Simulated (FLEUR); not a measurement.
# HfCo: cost and accuracy of the functional, part 2 of 3

Two starts of HfCo are run at each set of the functional. What moves?

FLEUR MaX-R8.1; several functionals; all-electron FLAPW, Dirac cores, scalar-relativistic bands.

So far, largest spin moment in the muffin-tin sphere (μB): step 4 (rung 2 (PBE), start ferro +, PBE LAPW, FLEUR) 1.07; step 6 (PBEsol LAPW) 0.998.

## (7) Set 3 (PBEsol), start antiferro q=(0,1/2,1/2) +-

The k list default-1 (kpts.xml, not shown) is a Γ-centred 8×4×8 mesh.

The input, inp.xml:

```
<?xml version="1.0" encoding="UTF-8" standalone="no"?>
<fleurInput fleurInputVersion="0.39">
   <comment>
      HfCo
   </comment>
   <calculationSetup>
      <cutoffs Kmax="3.6" Gmax="10.8" GmaxXC="10.8" numbands="0"/>
      <scfLoop itmax="90" minDistance="0.00002" maxIterBroyd="15" imix="Anderson" alpha="0.05" precondParam="0.0" spinf="2.0" sdNocoIR="T"/>
      <coreElectrons ctail="T" frcor="F" kcrel="0" coretail_lmax="0"/>
      <xcFunctional name="PBEs" relativisticCorrections="F"/>
      <magnetism jspins="2"/>
      <soc l_soc="F" theta="0.0" phi="0.0" spav="F"/>
      <expertModes spex="0" secvar="F"/>
      <geometryOptimization l_f="F" forcealpha="1.0" forcemix="BFGS" epsdisp="0.00001" epsforce="0.00001"/>
      <ldaU l_linMix="F" mixParam="0.05" spinf="1.0"/>
   </calculationSetup>
   <cell>
      <bzIntegration valenceElectrons="86.0" mode="hist" fermiSmearingEnergy="0.00183747">
         <kPointListSelection listName="default-1"/>
         <xi:include xmlns:xi="http://www.w3.org/2001/XInclude" href="kpts.xml"> </xi:include>
      </bzIntegration>
      <xi:include xmlns:xi="http://www.w3.org/2001/XInclude" href="sym.xml"> </xi:include>
      <bulkLattice scale="1.0">
         <bravaisMatrix>
            <row-1>    5.9790934582343995     0.0000000000000000     0.0000000000000000</row-1>
            <row-2>    0.0000000000000000    11.9581869164687991     0.0000000000000000</row-2>
            <row-3>    0.0000000000000000     5.9790934582343995     5.9790934582343995</row-3>
         </bravaisMatrix>
      </bulkLattice>
   </cell>
   <atomSpecies>
      <species name="Hafnium (Hf)" element="Hf" atomicNumber="72">
         <mtSphere radius="2.52" gridPoints="833" logIncrement="0.016"/>
         <atomicCutoffs lmax="10" lnonsphr="8"/>
         <electronConfig flipSpins="F">
            <coreConfig>(1s1/2) (2s1/2) (2p1/2) (2p3/2) (3s1/2) (3p1/2) (3p3/2) (4s1/2) (3d3/2) (3d5/2) (4p1/2) (4p3/2) (4d3/2) (4d5/2)</coreConfig>
            <valenceConfig>(5s1/2) (5p1/2) (5p3/2) (6s1/2) (4f5/2) (4f7/2) (5d3/2) (5d5/2)</valenceConfig>
            <stateOccupation state="(5d3/2)" spinUp="0.400000" spinDown="0.400000"/>
            <stateOccupation state="(5d5/2)" spinUp="0.600000" spinDown="0.600000"/>
         </electronConfig>
         <energyParameters s="6" p="6" d="5" f="5"/>
         <lo type="SCLO" l="0" n="5" eDeriv="0"/>
         <lo type="SCLO" l="1" n="5" eDeriv="0"/>
         <lo type="SCLO" l="3" n="4" eDeriv="0"/>
      </species>
      <species name="Cobalt (Co2.000" element="Co" atomicNumber="27">
         <mtSphere radius="2.52" gridPoints="833" logIncrement="0.015"/>
         <atomicCutoffs lmax="10" lnonsphr="8"/>
         <electronConfig flipSpins="F">
            <coreConfig>(1s1/2) (2s1/2) (2p1/2) (2p3/2)</coreConfig>
            <valenceConfig>(3s1/2) (3p1/2) (3p3/2) (4s1/2) (3d3/2) (3d5/2)</valenceConfig>
            <stateOccupation state="(3d3/2)" spinUp="1.5" spinDown="1.3"/>
            <stateOccupation state="(3d5/2)" spinUp="3.0" spinDown="1.2"/>
         </electronConfig>
         <energyParameters s="4" p="4" d="3" f="4"/>
         <lo type="SCLO" l="0" n="3" eDeriv="0"/>
         <lo type="SCLO" l="1" n="3" eDeriv="0"/>
      </species>
      <species name="Cobalt (Co-2.000" element="Co" atomicNumber="27">
         <mtSphere radius="2.52" gridPoints="833" logIncrement="0.015"/>
         <atomicCutoffs lmax="10" lnonsphr="8"/>
         <electronConfig flipSpins="F">
            <coreConfig>(1s1/2) (2s1/2) (2p1/2) (2p3/2)</coreConfig>
            <valenceConfig>(3s1/2) (3p1/2) (3p3/2) (4s1/2) (3d3/2) (3d5/2)</valenceConfig>
            <stateOccupation state="(3d3/2)" spinUp="1.3" spinDown="1.5"/>
            <stateOccupation state="(3d5/2)" spinUp="1.2" spinDown="3.0"/>
         </electronConfig>
         <energyParameters s="4" p="4" d="3" f="4"/>
         <lo type="SCLO" l="0" n="3" eDeriv="0"/>
         <lo type="SCLO" l="1" n="3" eDeriv="0"/>
      </species>
   </atomSpecies>
   <atomGroups>
      <atomGroup species="Hafnium (Hf)">
         <relPos label="                   1">1.000/2.000 .0000000000 1.000/2.000</relPos>
         <relPos label="                   2">1.000/2.000 1.000/2.000 1.000/2.000</relPos>
         <force calculate="T" relaxXYZ="TTT"/>
      </atomGroup>
      <atomGroup species="Cobalt (Co2.000">
         <relPos label="                   3">.0000000000 .0000000000 .0000000000</relPos>
         <force calculate="T" relaxXYZ="TTT"/>
      </atomGroup>
      <atomGroup species="Cobalt (Co-2.000">
         <relPos label="                   4">.0000000000 1.000/2.000 .0000000000</relPos>
         <force calculate="T" relaxXYZ="TTT"/>
      </atomGroup>
   </atomGroups>
   <output dos="F" band="F" slice="F">
      <bandDOS minEnergy="-.5*Htr" maxEnergy="0.5*Htr" sigma="0.015" storeEVData="T"/>
      <plotting iplot="0" polar="F">
         <plot TwoD="T" vec1="  1.0  0.0  0.0" vec2="  0.0  1.0  0.0" vec3="  0.0  0.0  1.0" zero="  0.0  0.0  0.0" file="plot"/>
      </plotting>
      <moessbauerParams electricFieldGradient="F" isomerShift="F" coreHyperfine="F" valenceHyperfine="F"/>
   </output>
</fleurInput>
```

The input, crystal.txt:

```
HfCo
&input film=F cartesian=F /
3.16400000000  0.00000000000  0.00000000000
0.00000000000  6.32800000000  0.00000000000
0.00000000000  3.16400000000  3.16400000000
1.8897261246
1.0 1.0 1.0

4
72 0.50000000000  0.00000000000  0.50000000000
72 0.50000000000  0.50000000000  0.50000000000
27 0.00000000000  0.00000000000  0.00000000000 : 2.000
27 0.00000000000  0.50000000000  0.00000000000 : -2.000

&kpt div1=8 div2=4 div3=8 gamma=T /
```

Started as:

```bash
OMP_NUM_THREADS=1 inpgen -f crystal.txt > inpgen.log  # inp.xml is then edited as shown
OMP_NUM_THREADS=1 mpirun -n 4 fleur_MPI > fleur.log
```

Wall time 2.5 min (4 MPI ranks of Intel Xeon 6975P-C (Granite Rapids), shared host); peak memory 0.45 GiB; 9.9 min of CPU time.

Read from the output:

```yaml
free_energy: -897190.4081 eV
program_s_band_gap_on_this_mesh_in_a_metal_only_a_level_spacing: 2.17e-7 eV
final_state: non-magnetic
```

This start lies +13.7 meV a seeded atom from the first; its moments have collapsed.

## (8) Set 4 (revPBE), start ferro +

The k list default-1 (kpts.xml, not shown) is a Γ-centred 8×8×8 mesh.

Edit inp.xml of step 7 so:

```diff
@@ -9,3 +9,3 @@
       <coreElectrons ctail="T" frcor="F" kcrel="0" coretail_lmax="0"/>
-      <xcFunctional name="PBEs" relativisticCorrections="F"/>
+      <xcFunctional name="rpbe" relativisticCorrections="F"/>
       <magnetism jspins="2"/>
@@ -17,3 +17,3 @@
    <cell>
-      <bzIntegration valenceElectrons="86.0" mode="hist" fermiSmearingEnergy="0.00183747">
+      <bzIntegration valenceElectrons="43.0" mode="hist" fermiSmearingEnergy="0.00183747">
          <kPointListSelection listName="default-1"/>
@@ -25,4 +25,4 @@
             <row-1>    5.9790934582343995     0.0000000000000000     0.0000000000000000</row-1>
-            <row-2>    0.0000000000000000    11.9581869164687991     0.0000000000000000</row-2>
-            <row-3>    0.0000000000000000     5.9790934582343995     5.9790934582343995</row-3>
+            <row-2>    0.0000000000000000     5.9790934582343995     0.0000000000000000</row-2>
+            <row-3>    0.0000000000000000     0.0000000000000000     5.9790934582343995</row-3>
          </bravaisMatrix>
@@ -58,15 +58,2 @@
       </species>
-      <species name="Cobalt (Co-2.000" element="Co" atomicNumber="27">
-         <mtSphere radius="2.52" gridPoints="833" logIncrement="0.015"/>
-         <atomicCutoffs lmax="10" lnonsphr="8"/>
-         <electronConfig flipSpins="F">
-            <coreConfig>(1s1/2) (2s1/2) (2p1/2) (2p3/2)</coreConfig>
-            <valenceConfig>(3s1/2) (3p1/2) (3p3/2) (4s1/2) (3d3/2) (3d5/2)</valenceConfig>
-            <stateOccupation state="(3d3/2)" spinUp="1.3" spinDown="1.5"/>
-            <stateOccupation state="(3d5/2)" spinUp="1.2" spinDown="3.0"/>
-         </electronConfig>
-         <energyParameters s="4" p="4" d="3" f="4"/>
-         <lo type="SCLO" l="0" n="3" eDeriv="0"/>
-         <lo type="SCLO" l="1" n="3" eDeriv="0"/>
-      </species>
    </atomSpecies>
@@ -74,4 +61,3 @@
       <atomGroup species="Hafnium (Hf)">
-         <relPos label="                   1">1.000/2.000 .0000000000 1.000/2.000</relPos>
-         <relPos label="                   2">1.000/2.000 1.000/2.000 1.000/2.000</relPos>
+         <relPos label="                   1">1.000/2.000 1.000/2.000 1.000/2.000</relPos>
          <force calculate="T" relaxXYZ="TTT"/>
@@ -79,7 +65,3 @@
       <atomGroup species="Cobalt (Co2.000">
-         <relPos label="                   3">.0000000000 .0000000000 .0000000000</relPos>
-         <force calculate="T" relaxXYZ="TTT"/>
-      </atomGroup>
-      <atomGroup species="Cobalt (Co-2.000">
-         <relPos label="                   4">.0000000000 1.000/2.000 .0000000000</relPos>
+         <relPos label="                   2">.0000000000 .0000000000 .0000000000</relPos>
          <force calculate="T" relaxXYZ="TTT"/>
```

The input, crystal.txt:

```
HfCo
&input film=F cartesian=F /
3.16400000000  0.00000000000  0.00000000000
0.00000000000  3.16400000000  0.00000000000
0.00000000000  0.00000000000  3.16400000000
1.8897261246
1.0 1.0 1.0

2
72 0.50000000000  0.50000000000  0.50000000000
27 0.00000000000  0.00000000000  0.00000000000 : 2.000

&kpt div1=8 div2=8 div3=8 gamma=T /
```

Run time: 15 s. Hardware: 4 MPI ranks; peak memory 0.27 GiB.

Read from the output:

| Property | Result |
| --- | --- |
| free energy | -448764.5355 eV |
| program's band gap on this mesh (in a metal only a level spacing) | 0.01014 eV |
| magnetization | 0.9299 μB |
| final state | ferromagnetic, with opposed induced moments |
| largest moment | 1.100 μB |

The largest moment moves by +0.10 μB from set 3, at 1.1 times its CPU time.

## (9) Set 4 (revPBE), start antiferro q=(0,1/2,1/2) +-

The k list default-1 (kpts.xml, not shown) is a Γ-centred 8×4×8 mesh.

Edit inp.xml of step 8 so:

```diff
@@ -17,3 +17,3 @@
    <cell>
-      <bzIntegration valenceElectrons="43.0" mode="hist" fermiSmearingEnergy="0.00183747">
+      <bzIntegration valenceElectrons="86.0" mode="hist" fermiSmearingEnergy="0.00183747">
          <kPointListSelection listName="default-1"/>
@@ -25,4 +25,4 @@
             <row-1>    5.9790934582343995     0.0000000000000000     0.0000000000000000</row-1>
-            <row-2>    0.0000000000000000     5.9790934582343995     0.0000000000000000</row-2>
-            <row-3>    0.0000000000000000     0.0000000000000000     5.9790934582343995</row-3>
+            <row-2>    0.0000000000000000    11.9581869164687991     0.0000000000000000</row-2>
+            <row-3>    0.0000000000000000     5.9790934582343995     5.9790934582343995</row-3>
          </bravaisMatrix>
@@ -58,2 +58,15 @@
       </species>
+      <species name="Cobalt (Co-2.000" element="Co" atomicNumber="27">
+         <mtSphere radius="2.52" gridPoints="833" logIncrement="0.015"/>
+         <atomicCutoffs lmax="10" lnonsphr="8"/>
+         <electronConfig flipSpins="F">
+            <coreConfig>(1s1/2) (2s1/2) (2p1/2) (2p3/2)</coreConfig>
+            <valenceConfig>(3s1/2) (3p1/2) (3p3/2) (4s1/2) (3d3/2) (3d5/2)</valenceConfig>
+            <stateOccupation state="(3d3/2)" spinUp="1.3" spinDown="1.5"/>
+            <stateOccupation state="(3d5/2)" spinUp="1.2" spinDown="3.0"/>
+         </electronConfig>
+         <energyParameters s="4" p="4" d="3" f="4"/>
+         <lo type="SCLO" l="0" n="3" eDeriv="0"/>
+         <lo type="SCLO" l="1" n="3" eDeriv="0"/>
+      </species>
    </atomSpecies>
@@ -61,3 +74,4 @@
       <atomGroup species="Hafnium (Hf)">
-         <relPos label="                   1">1.000/2.000 1.000/2.000 1.000/2.000</relPos>
+         <relPos label="                   1">1.000/2.000 .0000000000 1.000/2.000</relPos>
+         <relPos label="                   2">1.000/2.000 1.000/2.000 1.000/2.000</relPos>
          <force calculate="T" relaxXYZ="TTT"/>
@@ -65,3 +79,7 @@
       <atomGroup species="Cobalt (Co2.000">
-         <relPos label="                   2">.0000000000 .0000000000 .0000000000</relPos>
+         <relPos label="                   3">.0000000000 .0000000000 .0000000000</relPos>
+         <force calculate="T" relaxXYZ="TTT"/>
+      </atomGroup>
+      <atomGroup species="Cobalt (Co-2.000">
+         <relPos label="                   4">.0000000000 1.000/2.000 .0000000000</relPos>
          <force calculate="T" relaxXYZ="TTT"/>
```

The input, crystal.txt:

```
HfCo
&input film=F cartesian=F /
3.16400000000  0.00000000000  0.00000000000
0.00000000000  6.32800000000  0.00000000000
0.00000000000  3.16400000000  3.16400000000
1.8897261246
1.0 1.0 1.0

4
72 0.50000000000  0.00000000000  0.50000000000
72 0.50000000000  0.50000000000  0.50000000000
27 0.00000000000  0.00000000000  0.00000000000 : 2.000
27 0.00000000000  0.50000000000  0.00000000000 : -2.000

&kpt div1=8 div2=4 div3=8 gamma=T /
```

Run time: 3.7 min. Hardware: 4 MPI ranks; peak memory 0.44 GiB; 15 min of CPU time.

This step gave:

```yaml
free_energy: -897528.9645 eV
program_s_band_gap_on_this_mesh_in_a_metal_only_a_level_spacing: 4.30e-6 eV
magnetization: 0 μB
final_state: antiferromagnetic
largest_moment: 0.6791 μB
```

This start lies +53.3 meV a seeded atom from the first, a change of +39.6 meV since set 3; its largest moment is 0.679 μB.

## (10) Set 5 (Wu-Cohen GGA), start ferro +

The k list default-1 (kpts.xml, not shown) is a Γ-centred 8×8×8 mesh.

Edit inp.xml of step 9 so:

```diff
@@ -9,3 +9,3 @@
       <coreElectrons ctail="T" frcor="F" kcrel="0" coretail_lmax="0"/>
-      <xcFunctional name="rpbe" relativisticCorrections="F"/>
+      <xcFunctional name="wc" relativisticCorrections="F"/>
       <magnetism jspins="2"/>
@@ -17,3 +17,3 @@
    <cell>
-      <bzIntegration valenceElectrons="86.0" mode="hist" fermiSmearingEnergy="0.00183747">
+      <bzIntegration valenceElectrons="43.0" mode="hist" fermiSmearingEnergy="0.00183747">
          <kPointListSelection listName="default-1"/>
@@ -25,4 +25,4 @@
             <row-1>    5.9790934582343995     0.0000000000000000     0.0000000000000000</row-1>
-            <row-2>    0.0000000000000000    11.9581869164687991     0.0000000000000000</row-2>
-            <row-3>    0.0000000000000000     5.9790934582343995     5.9790934582343995</row-3>
+            <row-2>    0.0000000000000000     5.9790934582343995     0.0000000000000000</row-2>
+            <row-3>    0.0000000000000000     0.0000000000000000     5.9790934582343995</row-3>
          </bravaisMatrix>
@@ -58,15 +58,2 @@
       </species>
-      <species name="Cobalt (Co-2.000" element="Co" atomicNumber="27">
-         <mtSphere radius="2.52" gridPoints="833" logIncrement="0.015"/>
-         <atomicCutoffs lmax="10" lnonsphr="8"/>
-         <electronConfig flipSpins="F">
-            <coreConfig>(1s1/2) (2s1/2) (2p1/2) (2p3/2)</coreConfig>
-            <valenceConfig>(3s1/2) (3p1/2) (3p3/2) (4s1/2) (3d3/2) (3d5/2)</valenceConfig>
-            <stateOccupation state="(3d3/2)" spinUp="1.3" spinDown="1.5"/>
-            <stateOccupation state="(3d5/2)" spinUp="1.2" spinDown="3.0"/>
-         </electronConfig>
-         <energyParameters s="4" p="4" d="3" f="4"/>
-         <lo type="SCLO" l="0" n="3" eDeriv="0"/>
-         <lo type="SCLO" l="1" n="3" eDeriv="0"/>
-      </species>
    </atomSpecies>
@@ -74,4 +61,3 @@
       <atomGroup species="Hafnium (Hf)">
-         <relPos label="                   1">1.000/2.000 .0000000000 1.000/2.000</relPos>
-         <relPos label="                   2">1.000/2.000 1.000/2.000 1.000/2.000</relPos>
+         <relPos label="                   1">1.000/2.000 1.000/2.000 1.000/2.000</relPos>
          <force calculate="T" relaxXYZ="TTT"/>
@@ -79,7 +65,3 @@
       <atomGroup species="Cobalt (Co2.000">
-         <relPos label="                   3">.0000000000 .0000000000 .0000000000</relPos>
-         <force calculate="T" relaxXYZ="TTT"/>
-      </atomGroup>
-      <atomGroup species="Cobalt (Co-2.000">
-         <relPos label="                   4">.0000000000 1.000/2.000 .0000000000</relPos>
+         <relPos label="                   2">.0000000000 .0000000000 .0000000000</relPos>
          <force calculate="T" relaxXYZ="TTT"/>
```

The input, crystal.txt:

```
HfCo
&input film=F cartesian=F /
3.16400000000  0.00000000000  0.00000000000
0.00000000000  3.16400000000  0.00000000000
0.00000000000  0.00000000000  3.16400000000
1.8897261246
1.0 1.0 1.0

2
72 0.50000000000  0.50000000000  0.50000000000
27 0.00000000000  0.00000000000  0.00000000000 : 2.000

&kpt div1=8 div2=8 div3=8 gamma=T /
```

Run time: 15 s. Hardware: 4 MPI ranks; peak memory 0.26 GiB; 57 s of CPU time.

This step gave:

- free energy: -448711.8342 eV
- program's band gap on this mesh (in a metal only a level spacing): 0.007933 eV
- magnetization: 0.8905 μB
- final state: ferromagnetic, with opposed induced moments
- largest moment: 1.009 μB

The largest moment moves by -0.09 μB from set 4, at 0.98 times its CPU time.

## (11) Set 5 (Wu-Cohen GGA), start antiferro q=(0,1/2,1/2) +-

The k list default-1 (kpts.xml, not shown) is a Γ-centred 8×4×8 mesh.

Edit inp.xml of step 10 so:

```diff
@@ -17,3 +17,3 @@
    <cell>
-      <bzIntegration valenceElectrons="43.0" mode="hist" fermiSmearingEnergy="0.00183747">
+      <bzIntegration valenceElectrons="86.0" mode="hist" fermiSmearingEnergy="0.00183747">
          <kPointListSelection listName="default-1"/>
@@ -25,4 +25,4 @@
             <row-1>    5.9790934582343995     0.0000000000000000     0.0000000000000000</row-1>
-            <row-2>    0.0000000000000000     5.9790934582343995     0.0000000000000000</row-2>
-            <row-3>    0.0000000000000000     0.0000000000000000     5.9790934582343995</row-3>
+            <row-2>    0.0000000000000000    11.9581869164687991     0.0000000000000000</row-2>
+            <row-3>    0.0000000000000000     5.9790934582343995     5.9790934582343995</row-3>
          </bravaisMatrix>
@@ -58,2 +58,15 @@
       </species>
+      <species name="Cobalt (Co-2.000" element="Co" atomicNumber="27">
+         <mtSphere radius="2.52" gridPoints="833" logIncrement="0.015"/>
+         <atomicCutoffs lmax="10" lnonsphr="8"/>
+         <electronConfig flipSpins="F">
+            <coreConfig>(1s1/2) (2s1/2) (2p1/2) (2p3/2)</coreConfig>
+            <valenceConfig>(3s1/2) (3p1/2) (3p3/2) (4s1/2) (3d3/2) (3d5/2)</valenceConfig>
+            <stateOccupation state="(3d3/2)" spinUp="1.3" spinDown="1.5"/>
+            <stateOccupation state="(3d5/2)" spinUp="1.2" spinDown="3.0"/>
+         </electronConfig>
+         <energyParameters s="4" p="4" d="3" f="4"/>
+         <lo type="SCLO" l="0" n="3" eDeriv="0"/>
+         <lo type="SCLO" l="1" n="3" eDeriv="0"/>
+      </species>
    </atomSpecies>
@@ -61,3 +74,4 @@
       <atomGroup species="Hafnium (Hf)">
-         <relPos label="                   1">1.000/2.000 1.000/2.000 1.000/2.000</relPos>
+         <relPos label="                   1">1.000/2.000 .0000000000 1.000/2.000</relPos>
+         <relPos label="                   2">1.000/2.000 1.000/2.000 1.000/2.000</relPos>
          <force calculate="T" relaxXYZ="TTT"/>
@@ -65,3 +79,7 @@
       <atomGroup species="Cobalt (Co2.000">
-         <relPos label="                   2">.0000000000 .0000000000 .0000000000</relPos>
+         <relPos label="                   3">.0000000000 .0000000000 .0000000000</relPos>
+         <force calculate="T" relaxXYZ="TTT"/>
+      </atomGroup>
+      <atomGroup species="Cobalt (Co-2.000">
+         <relPos label="                   4">.0000000000 1.000/2.000 .0000000000</relPos>
          <force calculate="T" relaxXYZ="TTT"/>
```

The input, crystal.txt:

```
HfCo
&input film=F cartesian=F /
3.16400000000  0.00000000000  0.00000000000
0.00000000000  6.32800000000  0.00000000000
0.00000000000  3.16400000000  3.16400000000
1.8897261246
1.0 1.0 1.0

4
72 0.50000000000  0.00000000000  0.50000000000
72 0.50000000000  0.50000000000  0.50000000000
27 0.00000000000  0.00000000000  0.00000000000 : 2.000
27 0.00000000000  0.50000000000  0.00000000000 : -2.000

&kpt div1=8 div2=4 div3=8 gamma=T /
```

Elapsed: 3.6 min, on 4 MPI ranks; peak memory 0.45 GiB.

This step gave:

```
free energy                                                       : -897423.6292 eV
program's band gap on this mesh (in a metal only a level spacing) : 6.86e-8 eV
final state                                                       : non-magnetic
```

This start lies +19.6 meV a seeded atom from the first, a change of -33.7 meV since set 4; its moments have collapsed.

[end of part 2 of 3]

[Logs and program files are shortened in this print: banners, set-up blocks, solver, clock and traceback lines can be left out without a mark of their own.]

[Logs are printed without paths, hosts, clocks, repeated set-up lines and the standing remarks that a program may print on its own settings, such as how far it seeks lower states.]

[Hosts, paths, dates, database ids (printed as entryN), source tags and the programs' standing remarks are cut or masked in the printed files.]

[Where a cell is said to come from a database of computed structures, the database is the Materials Project.]
